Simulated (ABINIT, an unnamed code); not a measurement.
# Converging GW for BaS (Fm-3m) in ABINIT, part 2 of 2

What does each rung of G0W0 on BaS (Fm-3m) buy?

ABINIT 10.8.3.22 (patched build); LDA and many-body steps on it, plane waves. Known limits of the many-body steps: not at the basis limit; no spin-orbit coupling.

So far. Step 3 (Screening, 4×4×4 mesh, 21 bands, screening to 62.6 eV): Local fields lower ε∞ by 15 %. Step 4 (21 bands, 62.6 eV): The gap on the mesh goes from 1.95 eV to 3.40 eV, a correction of +1.45 eV.

## 6. 51 bands, 114.3 eV

This step: G0W0 on LDA, plane waves, norm-conserving pseudopotentials.

Input file run.abi:

```
acell 3*1.0 Angstrom
rprim 
  0.000000000000 3.193750000000 3.193750000000
  3.193750000000 0.000000000000 3.193750000000
  3.193750000000 3.193750000000 0.000000000000
ntypat 2
znucl 56 16
natom 2
typat 1 2
xred 
  0.000000000000 0.000000000000 0.000000000000
  0.500000000000 0.500000000000 0.500000000000
pp_dirpath "pseudos"
pseudos "Ba.upf, S.upf"
ecut 21
ngkpt 4 4 4
nshiftk 1
shiftk 0 0 0
kptopt 1
chksymbreak 0
istwfk *1
occopt 1
irdwfk 1
optdriver 4
nband 51
gwcalctyp 0
ecutsigx 21
symsigma 1
nkptgw 2
kptgw 
  0.0000000000 0.0000000000 0.0000000000
  0.5000000000 0.5000000000 0.0000000000
bdgw 
  6 12
  7 10
ecuteps 4.2
irdscr 1
ppmodel 1
indata_prefix "in"
outdata_prefix "out"
tmpdata_prefix "tmp"
```

Command:

```console
abinit run.abi > log
```

Numbers of over 12 decimals in the logs are rounded to 6 here.

What it wrote:

```text
.Version 10.8.3.22 of ABINIT. v10.8.2 released Aug 2026.

 Symmetries : space group Fm -3 m (#225); Bravais cF (face-center cubic)
[... echo of the input left out ...]
== DATASET  1 ==================================================================
-   mpi_nproc: 1, omp_nthreads: -1 (-1 if OMP is not activated)

--- !DatasetInfo
iteration_state: {dtset: 1, }
dimensions: {natom: 2, nkpt: 8, mband: 51, nsppol: 1, nspinor: 1, nspden: 1, mpw: 2085, }
cutoff_energies: {ecut:  21.0, pawecutdg:  -1.0, }
electrons: {nelect:   1.60000000E+01, charge:   0.00000000E+00, occopt:   1.00000000E+00, tsmear:   1.00000000E-02, }

 SIGMA: Calculation of the GW corrections

 Based on a program developped by R.W. Godby, V. Olevano, G. Onida, and L. Reining.
 Incorporated in ABINIT by V. Olevano, G.-M. Rignanese, and M. Torrent.
.Using double precision arithmetic ; gwpc =  8

[... cell and pseudopotentials left out ...]
--------------------------------------------------------------------------------

 ==== K-mesh for the wavefunctions ====
 Number of points in the irreducible wedge :     8
[... list of points left out ...]
 Together with 48 symmetry operations and time-reversal symmetry
 yields    64 points in the full Brillouin Zone.

 ==== Q-mesh for screening function ====
 Number of points in the irreducible wedge :     8
[... list of points left out ...]
 Together with 48 symmetry operations and time-reversal symmetry
 yields    64 points in the full Brillouin Zone.

 vcoul_init : cutoff-mode = AUXILIARY_FUNCTION
 q-points for optical limit:   1
     1)      0.000010    0.000020    0.000030
 setmesh: FFT mesh size selected  =    36x   36x   36
          total number of points  =        46656

 Number of electrons calculated from density =   16.0000; Expected =   16.0000
[...]
number of omega for Sigma on real axis              0
 max omega for Sigma on real axis  [eV]           0.00
 zcut for avoiding poles [eV]                     0.10

 EPSILON^-1 parameters (SCR file):
 dimension of the eps^-1 matrix on file            169
 dimension of the eps^-1 matrix used               169
 number of plane-waves for wavefunctions          2085
 number of bands                                    51
 number of q-points in IBZ                           8
 number of frequencies                               2
 number of real frequencies                          1
 number of imag frequencies                          1

 matrix elements of self-energy operator (all in [eV])

 Perturbative Calculation

--- !SelfEnergy_ee
iteration_state: {dtset: 1, }
kpoint     : [   0.000,    0.000,    0.000, ]
spin       : 1
KS_gap     :    3.322
QP_gap     :    4.733
Delta_QP_KS:    1.410
data: !SigmaeeData |
     Band     E0 <VxcDFT>   SigX SigC(E0)      Z dSigC/dE  Sig(E)    E-E0       E
        6   3.496 -12.514 -15.654   2.307   0.770  -0.299 -13.155  -0.641   2.856
        7   3.496 -12.514 -15.654   2.307   0.770  -0.299 -13.155  -0.641   2.856
        8   3.496 -12.514 -15.654   2.307   0.770  -0.299 -13.155  -0.641   2.856
[...]
--- !SelfEnergy_ee
iteration_state: {dtset: 1, }
kpoint     : [   0.500,    0.500,    0.000, ]
spin       : 1
KS_gap     :    2.079
QP_gap     :    3.539
Delta_QP_KS:    1.460
data: !SigmaeeData |
     Band     E0 <VxcDFT>   SigX SigC(E0)      Z dSigC/dE  Sig(E)    E-E0       E
[...]
9   5.444  -8.311  -4.177  -3.157   0.824  -0.214  -7.506   0.804   6.249
       10   9.358 -10.044  -4.958  -3.707   0.814  -0.229  -8.922   1.122  10.480

== END DATASET(S) ==============================================================
================================================================================

 -outvars: echo values of variables after computation  --------
           etotal      0.0000000000E+00
            nband          51
             nkpt           8
          spgroup         225
 [... the other variables as echoed above ...]

 Calculation completed.
```

Numbers from this step:

| Quantity | Value |
| --- | --- |
| G0W0 gap on the points computed | 3.393 eV |
| starting gap on the mesh | 1.948 eV |
| k of the valence top | 0, 0, 0 |
| k of the conduction bottom | 0.5, 0.5, 0 |
| Z at the valence top | 0.77 |
| Z at the conduction bottom | 0.824 |
| least direct G0W0 gap on the computed points | 3.539 eV |

Against G0W0 in ABINIT (4×4×4 mesh, 21 bands, screening to 62.6 eV, Godby-Needs plasmon pole), the gap moves by −0.008 eV.

## 7. Screening, 4×4×4 mesh, 113 bands, screening to 176.9 eV

This step: RPA screening on LDA, plane waves, norm-conserving pseudopotentials.

run.abi, as its differences from that of step 6:

```diff
@@ -23,17 +23,8 @@
 irdwfk 1
-optdriver 4
-nband 51
-gwcalctyp 0
-ecutsigx 21
-symsigma 1
-nkptgw 2
-kptgw 
-  0.0000000000 0.0000000000 0.0000000000
-  0.5000000000 0.5000000000 0.0000000000
-bdgw 
-  6 12
-  7 10
-ecuteps 4.2
-irdscr 1
-ppmodel 1
+optdriver 3
+nband 113
+ecuteps 6.5
+inclvkb 2
+awtr 1
+symchi 1
 indata_prefix "in"
```

Command:

```console
abinit run.abi > log
```

What it wrote:

```text
.Version 10.8.3.22 of ABINIT. v10.8.2 released Aug 2026.

 Symmetries : space group Fm -3 m (#225); Bravais cF (face-center cubic)
[... echo of the input left out ...]
== DATASET  1 ==================================================================
-   mpi_nproc: 1, omp_nthreads: -1 (-1 if OMP is not activated)

--- !DatasetInfo
iteration_state: {dtset: 1, }
dimensions: {natom: 2, nkpt: 8, mband: 113, nsppol: 1, nspinor: 1, nspden: 1, mpw: 2085, }
cutoff_energies: {ecut:  21.0, pawecutdg:  -1.0, }
[...]
--------------------------------------------------------------------------------
[... chi0 elements left out ...]
 For q-point:  0.000010 0.000020 0.000030
  dielectric constant =   5.1110
  dielectric constant without local fields =   6.0022

  Average fulfillment of the sum rule on Im[epsilon] for q-point    1 :     85.46  [%]
[... wings left out ...]
  q-point number  2        q = ( 0.250000, 0.000000, 0.000000) [r.l.u.]
--------------------------------------------------------------------------------
[... chi0 elements left out ...]
  Average fulfillment of the sum rule on Im[epsilon] for q-point    2 :     94.52  [%]

 [... 6 further q-points ...]
```

Numbers from this step:

```
ε∞ with local fields, on this mesh, along the program's q direction : 5.111
the same without local fields                                       : 6.002
plasma frequency                                                    : 18.40 eV
plane waves in the screening matrix                                 : 331
```

## 8. 113 bands, 176.9 eV

This step: G0W0 on LDA, plane waves, norm-conserving pseudopotentials.

run.abi, as its differences from that of step 7:

```diff
@@ -23,8 +23,17 @@
 irdwfk 1
-optdriver 3
+optdriver 4
 nband 113
+gwcalctyp 0
+ecutsigx 21
+symsigma 1
+nkptgw 2
+kptgw 
+  0.0000000000 0.0000000000 0.0000000000
+  0.5000000000 0.5000000000 0.0000000000
+bdgw 
+  6 12
+  7 10
 ecuteps 6.5
-inclvkb 2
-awtr 1
-symchi 1
+irdscr 1
+ppmodel 1
 indata_prefix "in"
```

Command:

```console
abinit run.abi > log
```

What it wrote:

```text
.Version 10.8.3.22 of ABINIT. v10.8.2 released Aug 2026.

 Symmetries : space group Fm -3 m (#225); Bravais cF (face-center cubic)
[... echo of the input left out ...]
== DATASET  1 ==================================================================
-   mpi_nproc: 1, omp_nthreads: -1 (-1 if OMP is not activated)

--- !DatasetInfo
iteration_state: {dtset: 1, }
dimensions: {natom: 2, nkpt: 8, mband: 113, nsppol: 1, nspinor: 1, nspden: 1, mpw: 2085, }
cutoff_energies: {ecut:  21.0, pawecutdg:  -1.0, }
[...]
Band     E0 <VxcDFT>   SigX SigC(E0)      Z dSigC/dE  Sig(E)    E-E0       E
[...]
9   5.444  -8.311  -4.177  -3.376   0.822  -0.217  -7.688   0.623   6.067
       10   9.358 -10.044  -4.958  -4.067   0.810  -0.235  -9.219   0.826  10.183

== END DATASET(S) ==============================================================
================================================================================

 -outvars: echo values of variables after computation  --------
           etotal      0.0000000000E+00
            nband         113
             nkpt           8
          spgroup         225
 [... the other variables as echoed above ...]

 Calculation completed.
```

This step gave:

```yaml
g0w0_gap_on_the_points_computed: 3.535 eV
starting_gap_on_the_mesh: 1.948 eV
k_of_the_valence_top: 0, 0, 0
k_of_the_conduction_bottom: 0.5, 0.5, 0
least_direct_g0w0_gap_on_the_computed_points: 3.678 eV
```

Against G0W0 in ABINIT (4×4×4 mesh, 51 bands, screening to 114.3 eV, Godby-Needs plasmon pole), the gap moves by +0.142 eV.

## 9. The runs together

```
                run   mesh  bands  screening cutoff (eV)  DFT gap (eV)  gap on the mesh (eV)  direct (eV)  ε∞ used
  21 bands, 62.6 eV  4×4×4     21                   62.6         1.948                 3.401        3.568     5.08
 51 bands, 114.3 eV  4×4×4     51                  114.3         1.948                 3.393        3.539     5.11
113 bands, 176.9 eV  4×4×4    113                  176.9         1.948                 3.535        3.678     5.11
```

## 10. What came out

```
21 bands, 62.6 eV   : 3.401 eV
51 bands, 114.3 eV  : 3.393 eV
113 bands, 176.9 eV : 3.535 eV
known limits        : not at the basis limit; no spin-orbit coupling
```

What this shows: From the first rung to the last the gap moves by +0.13 eV. The gap turns back along the series, so no limit is drawn from it. In the G0W0 runs levels were corrected at 2 k points alone, so a gap called «on the mesh» is the least over those, and an edge elsewhere would be missed. The many-body steps are scalar-relativistic: spin-orbit coupling is not in them.

[Paths, hosts, dates, memory and timing lines, banners, echoed tables and standing remarks are left out of the program output.]

[Logs are printed without paths, hosts, clocks, repeated set-up lines and the standing remarks that a program may print on its own settings, such as how far it seeks lower states.]

[Runs of the session that timed out or met a known fault of the program may be left out.]

[Hosts, paths, dates, database ids (printed as entryN), source tags and the programs' standing remarks are cut or masked in the printed files.]

[G0W0 gaps are taken among the corrected bands and points alone; a level outside them can change the order at an edge.]

[Where the unnamed code stands beside ABINIT at settings called matched, ABINIT's density can come from a denser mesh and the files from another edition; pairs whose starting gaps differed by over 0.03 eV were left out, so agreement reads better than it is.]
